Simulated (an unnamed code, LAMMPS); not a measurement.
**What do other settings change for amorphous 32Ga2O3-68GeO2 (mol %) (69 atoms)?**

Density of this cell: 4.66 g/cm³. The cell holds 69 atoms: 12 Ga, 13 Ge and 44 O. Cell: a = 9.602 Å, b = 9.602 Å, c = 9.602 Å, α = 90.0°, β = 90.0°, γ = 90.0°. 69 atoms (12 Fe, 13 Ge, 44 O) placed at random at 4.43 g/cm³, melted at 5000 K for 10 ps at fixed volume with the Morse and Coulomb pair potential with partial charges (Pedone, Malavasi, Menziani, Cormack and Segre, J. Phys. Chem. B 110, 11780 (2006)). Quenched from 5000 K to 300 K at 20 K/ps and fixed volume, held 5 ps, then minimised at fixed cell. Then Fe was replaced by Ga and the cell scaled by 1.006 (the potential has no terms for the new elements, so the cell is a start for a DFT relaxation).

Geometry: as in the input.

Reference run: Kohn-Sham DFT, PBE, PAW (set soft_2), plane waves (unnamed code), cutoff 420 eV, Γ point, fixed occupations.

| Item | Value |
| --- | --- |
| r.m.s. force component | 0.8886 eV/Å |
| pressure | -1.566 GPa |
| gap (highest filled to lowest empty level) | 0.8988 eV |
| SCF cycles | 10 |
| time | 14 s on 4 threads of Arm Neoverse V2, shared host |

Variants, in no order:
A. own harder PAW set (1020 eV)
B. functional PBEsol
C. support functions medium
D. charge +1 (smearing 0.025 eV, spin polarised)
E. k-mesh 2×2×2

Q: Order the variants from the smallest to the largest r.m.s. change of the forces.

C, A, E, B, D.

```csv
variant,"Δ force, r.m.s. (meV/Å)",share of r.m.s. force (%)
C. support functions medium,4.76,0.535
A. own harder PAW set (1020 eV),13.2,1.48
E. k-mesh 2×2×2,21.4,2.41
B. functional PBEsol,72.0,8.11
"D. charge +1 (smearing 0.025 eV, spin polarised)",151,17.0
```

[Logs are printed without paths, hosts, clocks, repeated set-up lines and the standing remarks that a program may print on its own settings, such as how far it seeks lower states.]

[Hosts, paths, dates, database ids (printed as entryN), source tags and the programs' standing remarks are cut or masked in the printed files.]
